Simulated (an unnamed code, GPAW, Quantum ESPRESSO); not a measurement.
# Monolayer T-VS2: surface electronic structure, part 5 of 9

Wanted: the bands by layer, the work function or ionisation potential, and valence spectra of monolayer T-VS2.

unnamed code, Quantum ESPRESSO 7.5 and GPAW 26.7.0; DFT, LDA, plane-wave PAW, default files, scalar-relativistic (the session's first sound run).

So far, work function, upper face (eV): step 3 (relaxing the atoms, LDA) 5.69; step 4 (bands by layer, LDA) 5.66; step 5 (with spin–orbit coupling, LDA spin-orbit) 5.66; step 7 (Quantum ESPRESSO: planar potential) 5.67.

### 8. Projected DOS and spectra

Level of this step: DFT, LDA, plane waves, ultrasoft GBRV pseudopotentials, scalar-relativistic (Quantum ESPRESSO).

projwfc.x splits the states by atom and shell, which the spectra need, since each shell has its own cross section.

Input file projwfc.in:

```
&projwfc
  prefix = 'pes'
  outdir = './tmp'
  filpdos = 'pes'
  ngauss = 0
  degauss = 0.01102
  DeltaE = 0.05
  Emin = -30.45
  Emax = 11.55
/
```

Command:

```sh
OMP_NUM_THREADS=1 mpirun -n 4 projwfc.x -in projwfc.in > projwfc.out
```

What it wrote:

```text
[banner, memory and clock lines left out]
Program PROJWFC v.7.5 starts

          URL

     ./tmp/pes.save/

     IMPORTANT: XC functional enforced from input :
     Exchange-correlation= PZ
                           (   1   1   0   0   0   0   0)
     Any further DFT definition will be discarded
     Please, verify this is what you really want

     negative rho (up, down):  1.085E-03 1.057E-03

     Gaussian broadening (read from input): ngauss,degauss=   0    0.011020

     Calling projwave ....
     one sub-group per band group will be used

     linear algebra parallelized on   4 procs

  Problem Sizes
  natomwfc =           18
  nx       =            9
  nbnd     =           21
  nkstot   =           74
  npwx     =         1047
  nkb      =           54

     Atomic states used for projection
     (read from pseudopotential files):

     state #   1: atom   1 (S  ), wfc  1 (l=0 m= 1)
     state #   2: atom   1 (S  ), wfc  2 (l=1 m= 1)
     state #   3: atom   1 (S  ), wfc  2 (l=1 m= 2)
     state #   4: atom   1 (S  ), wfc  2 (l=1 m= 3)
     state #   5: atom   2 (V  ), wfc  1 (l=0 m= 1)
     state #   6: atom   2 (V  ), wfc  2 (l=1 m= 1)
     state #   7: atom   2 (V  ), wfc  2 (l=1 m= 2)
     state #   8: atom   2 (V  ), wfc  2 (l=1 m= 3)
     state #   9: atom   2 (V  ), wfc  3 (l=0 m= 1)
     state #  10: atom   2 (V  ), wfc  4 (l=2 m= 1)
     state #  11: atom   2 (V  ), wfc  4 (l=2 m= 2)
     state #  12: atom   2 (V  ), wfc  4 (l=2 m= 3)
     state #  13: atom   2 (V  ), wfc  4 (l=2 m= 4)
     state #  14: atom   2 (V  ), wfc  4 (l=2 m= 5)
     state #  15: atom   3 (S  ), wfc  1 (l=0 m= 1)
     state #  16: atom   3 (S  ), wfc  2 (l=1 m= 1)
     state #  17: atom   3 (S  ), wfc  2 (l=1 m= 2)
     state #  18: atom   3 (S  ), wfc  2 (l=1 m= 3)

 k =   0.0000000000  0.0000000000  0.0000000000
==== e(   1) =   -64.32476 eV ====
     psi = 0.964*[#   5]+0.012*[#   9]+0.010*[#   2]+0.010*[#  16]+0.002*[#   1]
          +0.002*[#  15]
    |psi|^2 = 1.000
==== e(   2) =   -38.48316 eV ====
     psi = 0.985*[#   6]+0.005*[#   1]+0.005*[#  15]+0.002*[#   2]+0.002*[#  16]

    |psi|^2 = 1.000
==== e(   3) =   -38.47153 eV ====
     psi = 0.499*[#   7]+0.499*[#   8]
    |psi|^2 = 1.000
==== e(   4) =   -38.47153 eV ====
     psi = 0.499*[#   7]+0.499*[#   8]
    |psi|^2 = 1.000
==== e(   5) =   -15.29532 eV ====
     psi = 0.435*[#   9]+0.268*[#   1]+0.268*[#  15]+0.017*[#   5]+0.005*[#   2]
          +0.005*[#  16]
    |psi|^2 = 1.000
==== e(   6) =   -14.01711 eV ====
     psi = 0.492*[#   1]+0.492*[#  15]+0.010*[#   6]
    |psi|^2 = 0.996
==== e(   7) =    -6.31903 eV ====
     psi = 0.324*[#   2]+0.324*[#  16]+0.212*[#  10]+0.040*[#   1]+0.040*[#  15]
          +0.031*[#   9]+0.017*[#   5]
    |psi|^2 = 0.987
==== e(   8) =    -3.10800 eV ====
     psi = 0.238*[#  13]+0.238*[#  14]+0.089*[#   3]+0.089*[#   4]+0.089*[#  17]
          +0.089*[#  18]+0.077*[#  11]+0.077*[#  12]
    |psi|^2 = 0.988
==== e(   9) =    -3.10800 eV ====
     psi = 0.238*[#  13]+0.238*[#  14]+0.089*[#   3]+0.089*[#   4]+0.089*[#  17]
          +0.089*[#  18]+0.077*[#  11]+0.077*[#  12]
    |psi|^2 = 0.988
==== e(  10) =    -2.87611 eV ====
     psi = 0.495*[#   2]+0.495*[#  16]+0.005*[#   6]
    |psi|^2 = 0.996
==== e(  11) =    -0.44913 eV ====
     psi = 0.331*[#  11]+0.331*[#  12]+0.153*[#  13]+0.153*[#  14]+0.003*[#   3]
          +0.003*[#   4]+0.003*[#  17]+0.003*[#  18]
    |psi|^2 = 0.979
==== e(  12) =    -0.44913 eV ====
     psi = 0.331*[#  11]+0.331*[#  12]+0.153*[#  13]+0.153*[#  14]+0.003*[#   3]
          +0.003*[#   4]+0.003*[#  17]+0.003*[#  18]
    |psi|^2 = 0.979
==== e(  13) =    -0.43227 eV ====
     psi = 0.723*[#  10]+0.118*[#   2]+0.118*[#  16]+0.003*[#   1]+0.003*[#  15]
          +0.001*[#   5]+0.001*[#   9]
    |psi|^2 = 0.966
==== e(  14) =     0.48914 eV ====
     psi = 0.247*[#   3]+0.247*[#   4]+0.247*[#  17]+0.247*[#  18]
    |psi|^2 = 0.991
==== e(  15) =     0.48914 eV ====
     psi = 0.247*[#   3]+0.247*[#   4]+0.247*[#  17]+0.247*[#  18]
    |psi|^2 = 0.991
==== e(  16) =     3.43083 eV ====
     psi = 0.158*[#   3]+0.158*[#   4]+0.158*[#  17]+0.158*[#  18]+0.100*[#  13]
          +0.100*[#  14]+0.079*[#  11]+0.079*[#  12]
    |psi|^2 = 0.988
[...]
psi = 0.158*[#   3]+0.158*[#   4]+0.158*[#  17]+0.158*[#  18]+0.100*[#  13]
          +0.100*[#  14]+0.079*[#  11]+0.079*[#  12]
[...]
psi = 0.065*[#   9]+0.024*[#   1]+0.024*[#  15]+0.022*[#  10]+0.005*[#   2]
          +0.005*[#  16]
[...]
psi = 0.059*[#   9]+0.022*[#   1]+0.022*[#  15]+0.014*[#  10]+0.005*[#   2]
          +0.005*[#  16]
[...]
k =   0.0000000000  0.0641500299  0.0000000000
[...]
psi = 0.965*[#   5]+0.011*[#   9]+0.010*[#   2]+0.010*[#  16]+0.002*[#   1]
          +0.002*[#  15]
[...]
psi = 0.982*[#   6]+0.005*[#   1]+0.005*[#  15]+0.002*[#   2]+0.002*[#  16]
          +0.001*[#   7]+0.001*[#   8]
[...]
psi = 0.497*[#   7]+0.497*[#   8]+0.003*[#   6]
[...]
psi = 0.499*[#   7]+0.499*[#   8]
[...]
psi = 0.427*[#   9]+0.270*[#   1]+0.270*[#  15]+0.017*[#   5]+0.006*[#   2]
          +0.006*[#  16]
[...]
+0.001*[#   3]+0.001*[#   4]+0.001*[#  17]+0.001*[#  18]
[...]
+0.032*[#   9]+0.017*[#   5]
[...]
+0.061*[#   4]+0.061*[#  17]+0.061*[#  18]+0.059*[#  11]+0.059*[#  12]

[...]
+0.091*[#  18]+0.082*[#  11]+0.082*[#  12]
[...]
+0.033*[#   4]+0.033*[#  17]+0.033*[#  18]+0.011*[#  11]+0.011*[#  12]
          +0.004*[#   6]
[...]
+0.056*[#   3]+0.056*[#   4]+0.056*[#  17]+0.056*[#  18]+0.017*[#   2]
          +0.017*[#  16]+0.004*[#   1]+0.004*[#  15]
[...]
+0.038*[#   4]+0.038*[#  17]+0.038*[#  18]
[...]
+0.033*[#  13]+0.033*[#  14]+0.003*[#   1]+0.003*[#  15]+0.002*[#   3]
          +0.002*[#   4]+0.002*[#  17]+0.002*[#  18]
[...]
+0.045*[#  11]+0.045*[#  12]+0.029*[#  13]+0.029*[#  14]+0.011*[#   2]
          +0.011*[#  16]+0.005*[#   9]+0.004*[#   1]+0.004*[#  15]
[...]
+0.042*[#  12]+0.030*[#  13]+0.030*[#  14]
[...]
+0.102*[#  14]+0.086*[#  11]+0.086*[#  12]+0.005*[#   1]+0.005*[#  15]

[...]
+0.098*[#  14]+0.084*[#  11]+0.084*[#  12]
[...]
+0.005*[#  16]
[...]
+0.005*[#  16]
[...]
+0.002*[#  12]
[...]
+0.006*[#  14]+0.002*[#   9]
[...]
+0.002*[#  11]+0.002*[#  12]
[...]
+0.015*[#  18]+0.009*[#   1]+0.009*[#  15]+0.005*[#   9]
[...]
+0.015*[#  12]+0.015*[#   9]+0.005*[#   1]+0.005*[#  15]
[...]
+0.001*[#  18]
[...]
+0.002*[#  15]
[...]
k =   0.0000000000  0.3849001795  0.0000000000
[...]
+0.002*[#   1]+0.002*[#  15]
[...]
+0.001*[#   1]+0.001*[#  15]
[...]
+0.005*[#   9]+0.005*[#   6]+0.001*[#   2]+0.001*[#  16]
[...]
psi = 0.010*[#  10]+0.007*[#  13]+0.007*[#  14]
[...]
k =   0.0000000000  0.4490502095  0.0000000000
[...]
k =   0.0000000000  0.5132002394  0.0000000000
[...]
k =   0.0000000000 -0.5773502693  0.0000000000
[...]
psi = 0.479*[#  13]+0.479*[#  14]+0.020*[#  11]+0.020*[#  12]
[...]
psi = 0.007*[#   2]+0.007*[#  16]
[...]
psi = 0.002*[#   2]+0.002*[#  16]
[...]
k =   0.0555555556  0.0962250449  0.0000000000
[...]
psi = 0.498*[#   7]+0.498*[#   8]+0.001*[#   9]
[...]
psi = 0.481*[#   7]+0.481*[#   8]+0.035*[#   6]
[...]
psi = 0.002*[#  13]+0.002*[#  14]
[...]
k =   0.0555555556  0.1603750748  0.0000000000
[...]
psi = 0.496*[#   7]+0.496*[#   8]+0.003*[#   9]
[...]
psi = 0.495*[#   7]+0.495*[#   8]+0.007*[#   6]
[...]
psi = 0.003*[#  13]+0.003*[#  14]
[...]
psi = 0.002*[#  13]+0.002*[#  14]
[...]
k =   0.0555555556  0.2245251047  0.0000000000
[...]
psi = 0.497*[#   7]+0.497*[#   8]+0.002*[#   6]
[...]
psi = 0.005*[#  13]+0.005*[#  14]+0.001*[#  11]+0.001*[#  12]
[...]
psi = 0.003*[#  13]+0.003*[#  14]
[...]
k =   0.0555555556  0.2886751346  0.0000000000
[...]
psi = 0.498*[#   7]+0.498*[#   8]
[...]
k =   0.0555555556  0.3528251646  0.0000000000
[...]
psi = 0.001*[#   9]
[...]
k =   0.0555555556  0.4169751945  0.0000000000
[...]
k =   0.0555555556  0.4811252244  0.0000000000
[...]
k =   0.0555555556  0.5452752543  0.0000000000
[...]
k =   0.1111111111  0.1924500897  0.0000000000
[...]
psi = 0.496*[#   7]+0.496*[#   8]+0.004*[#   6]
[...]
psi = 0.005*[#  13]+0.005*[#  14]+0.001*[#  11]+0.001*[#  12]
[...]
psi = 0.003*[#  13]+0.003*[#  14]
[...]
k =   0.1111111111  0.2566001197  0.0000000000
[...]
psi = 0.497*[#   7]+0.497*[#   8]+0.002*[#   6]
[...]
psi = 0.005*[#  13]+0.005*[#  14]
[...]
k =   0.1111111111  0.3207501496  0.0000000000
[...]
psi = 0.497*[#   7]+0.497*[#   8]+0.001*[#   6]
[...]
[... cut ...]
[...]
+0.024*[#   2]+0.024*[#  16]
[...]
psi = 0.004*[#  13]+0.004*[#  14]+0.001*[#  11]+0.001*[#  12]
[...]
psi = 0.003*[#  13]+0.003*[#  14]
[...]
k =   0.1111111111  0.2566001197  0.0000000000
[...]
psi = 0.497*[#   7]+0.497*[#   8]+0.003*[#   6]
[...]
+0.028*[#  16]+0.015*[#   9]+0.006*[#   1]+0.006*[#  15]
[...]
+0.002*[#  16]
[...]
psi = 0.005*[#  13]+0.005*[#  14]
[...]
k =   0.1111111111  0.3207501496  0.0000000000
[...]
+0.003*[#  17]+0.003*[#  18]+0.001*[#   1]+0.001*[#  15]
[...]
+0.001*[#   1]+0.001*[#  15]
[...]
psi = 0.497*[#   7]+0.497*[#   8]+0.001*[#   6]
[...]
+0.002*[#   1]+0.002*[#  15]+0.001*[#   2]+0.001*[#  16]
[...]
+0.002*[#  12]
[...]
+0.006*[#   6]
[...]
+0.020*[#  12]+0.005*[#   1]+0.005*[#  15]
[...]
+0.020*[#  16]+0.015*[#   9]+0.003*[#   1]+0.003*[#  15]
[...]
+0.013*[#   1]+0.013*[#  15]
[...]
+0.028*[#   1]+0.028*[#  15]+0.002*[#  10]
[...]
+0.002*[#  16]+0.001*[#  13]+0.001*[#  14]
[...]
+0.001*[#  18]
[...]
+0.001*[#  16]
[...]
+0.002*[#  18]
[...]
k =   0.1111111111  0.3849001795  0.0000000000
[...]
+0.002*[#   1]+0.002*[#  15]
[...]
+0.001*[#  18]
[...]
+0.001*[#   1]+0.001*[#  15]
[...]
+0.003*[#   5]+0.001*[#  10]
[...]
+0.004*[#   6]+0.003*[#   9]+0.001*[#   2]+0.001*[#  16]
[...]
+0.002*[#   6]+0.002*[#   7]+0.002*[#   8]
[...]
+0.001*[#   6]
[...]
+0.009*[#   1]+0.009*[#  15]+0.007*[#  10]
[...]
+0.001*[#   7]+0.001*[#   8]
[...]
psi = 0.219*[#  10]+0.171*[#  13]+0.171*[#  14]+0.065*[#   2]+0.065*[#  16]
          +0.058*[#  11]+0.058*[#  12]+0.041*[#   3]+0.041*[#   4]+0.041*[#  17]
          +0.041*[#  18]+0.001*[#   1]+0.001*[#  15]
[...]
psi = 0.288*[#  13]+0.288*[#  14]+0.083*[#  10]+0.053*[#   3]+0.053*[#   4]
          +0.053*[#  17]+0.053*[#  18]+0.028*[#   2]+0.028*[#  16]+0.024*[#  11]
          +0.024*[#  12]+0.003*[#   1]+0.003*[#  15]
    |psi|^2 = 0.982
==== e(  15) =     1.26681 eV ====
     psi = 0.412*[#  10]+0.178*[#  13]+0.178*[#  14]+0.034*[#   3]+0.034*[#   4]
          +0.034*[#  17]+0.034*[#  18]+0.024*[#  11]+0.024*[#  12]+0.017*[#   9]
          +0.012*[#   2]+0.012*[#  16]
    |psi|^2 = 0.993
==== e(  16) =     2.31032 eV ====
     psi = 0.230*[#  11]+0.230*[#  12]+0.080*[#   3]+0.080*[#   4]+0.080*[#  17]
          +0.080*[#  18]+0.036*[#  13]+0.036*[#  14]+0.025*[#   2]+0.025*[#  16]
          +0.011*[#   1]+0.011*[#  15]+0.003*[#   9]
    |psi|^2 = 0.929
==== e(  17) =     3.28412 eV ====
     psi = 0.227*[#  11]+0.227*[#  12]+0.081*[#   2]+0.081*[#  16]+0.050*[#   3]
          +0.050*[#   4]+0.050*[#  17]+0.050*[#  18]+0.037*[#  13]+0.037*[#  14]
          +0.029*[#   1]+0.029*[#  15]+0.002*[#  10]+0.001*[#   9]
    |psi|^2 = 0.952
==== e(  18) =     6.50286 eV ====
     psi = 0.009*[#  13]+0.009*[#  14]+0.005*[#  10]+0.002*[#   3]+0.002*[#   4]
          +0.002*[#  17]+0.002*[#  18]+0.001*[#   2]+0.001*[#  16]
    |psi|^2 = 0.033
==== e(  19) =     6.99102 eV ====
     psi = 0.035*[#   9]+0.003*[#  10]+0.003*[#  13]+0.003*[#  14]+0.002*[#   2]
          +0.002*[#  16]+0.002*[#  11]+0.002*[#  12]+0.002*[#   1]+0.002*[#  15]
          +0.001*[#   3]+0.001*[#   4]+0.001*[#  17]+0.001*[#  18]
    |psi|^2 = 0.063
==== e(  20) =     7.55407 eV ====
     psi = 0.280*[#   9]+0.024*[#   2]+0.024*[#  16]+0.019*[#   1]+0.019*[#  15]
          +0.012*[#   3]+0.012*[#   4]+0.012*[#  17]+0.012*[#  18]+0.007*[#   5]
          +0.003*[#  10]+0.002*[#  11]+0.002*[#  12]+0.001*[#  13]+0.001*[#  14]

    |psi|^2 = 0.429
==== e(  21) =     7.95812 eV ====
     psi = 0.002*[#  10]+0.002*[#  11]+0.002*[#  12]
    |psi|^2 = 0.010

 k =   0.1111111111  0.4490502094  0.0000000000
==== e(   1) =   -64.32105 eV ====
     psi = 0.969*[#   5]+0.008*[#   9]+0.004*[#   3]+0
```

Hardware: 4 MPI ranks of Arm Neoverse V1, shared host.

This step gave:

- share of occupied states in no projected shell: 0.0123 of the occupied states in the window
- DOS at the Fermi level: 2.606 states/eV/cell

Maxima picked by a test of local sharpness, so broad peaks and shoulders can be missing; peaks within 0.45 eV of a curve's cut are left out. Valence peaks, by row:

```tsv
photon energy (eV)	binding energy (eV)	height (% of the maximum within 13 eV)	main shell	its share (%)
21.2	5.147	74.92	S 3p	75.95
21.2	3.647	80.89	S 3p	65.03
21.2	2.647	100	S 3p	61
21.2	0.9969	44.54	S 3p	55.94
21.2	0.1469	54.21	V 3d	74.51
100	12.45	35.42	S 3s	70.56
100	5.147	62.46	S 3p	50.84
100	3.647	77.22	V 3d	59.75
100	2.697	100	V 3d	64.79
100	0.8969	47.45	V 3d	73.31
100	0.1469	74.16	V 3d	89.23
1254	12.45	100	S 3s	96.46
1254	5.197	42.07	S 3p	75.77
1254	3.697	43.24	S 3p	67.77
1254	2.547	50.38	S 3p	69.62
1254	0.1969	19.22	V 3d	52.41
1487	12.45	100	S 3s	96.92
1487	5.197	36.47	S 3p	74.87
1487	3.697	37.36	S 3p	67.19
1487	2.547	43.19	S 3p	69.57
1487	0.1969	15.65	V 3d	48.86
5950	12.45	100	S 3s	98.21
5950	5.147	13.38	S 3p	52.13
5950	3.747	13.94	S 3p	45.59
```

Spectra as before, but with a recipe of its own (widths, and in some runs the light), which changes peak heights and what is resolved: Gaussian 0.15 eV, Lorentzian 0.2 eV plus 0.05 times the binding energy, unpolarised light, analyser at 90°, emission 30° from the normal, Fermi edge at 300 K; some photon energies differ too.

[end of part 5 of 9]

[Logs are printed without paths, hosts, clocks, repeated set-up lines and the standing remarks that a program may print on its own settings, such as how far it seeks lower states.]

[Hosts, paths, dates, database ids (printed as entryN), source tags and the programs' standing remarks are cut or masked in the printed files.]

[Maps of the electrostatic potential energy from the unnamed code leave out the sawtooth potential of an applied field or a dipole correction, so their vacuum need not be flat; work functions include it.]
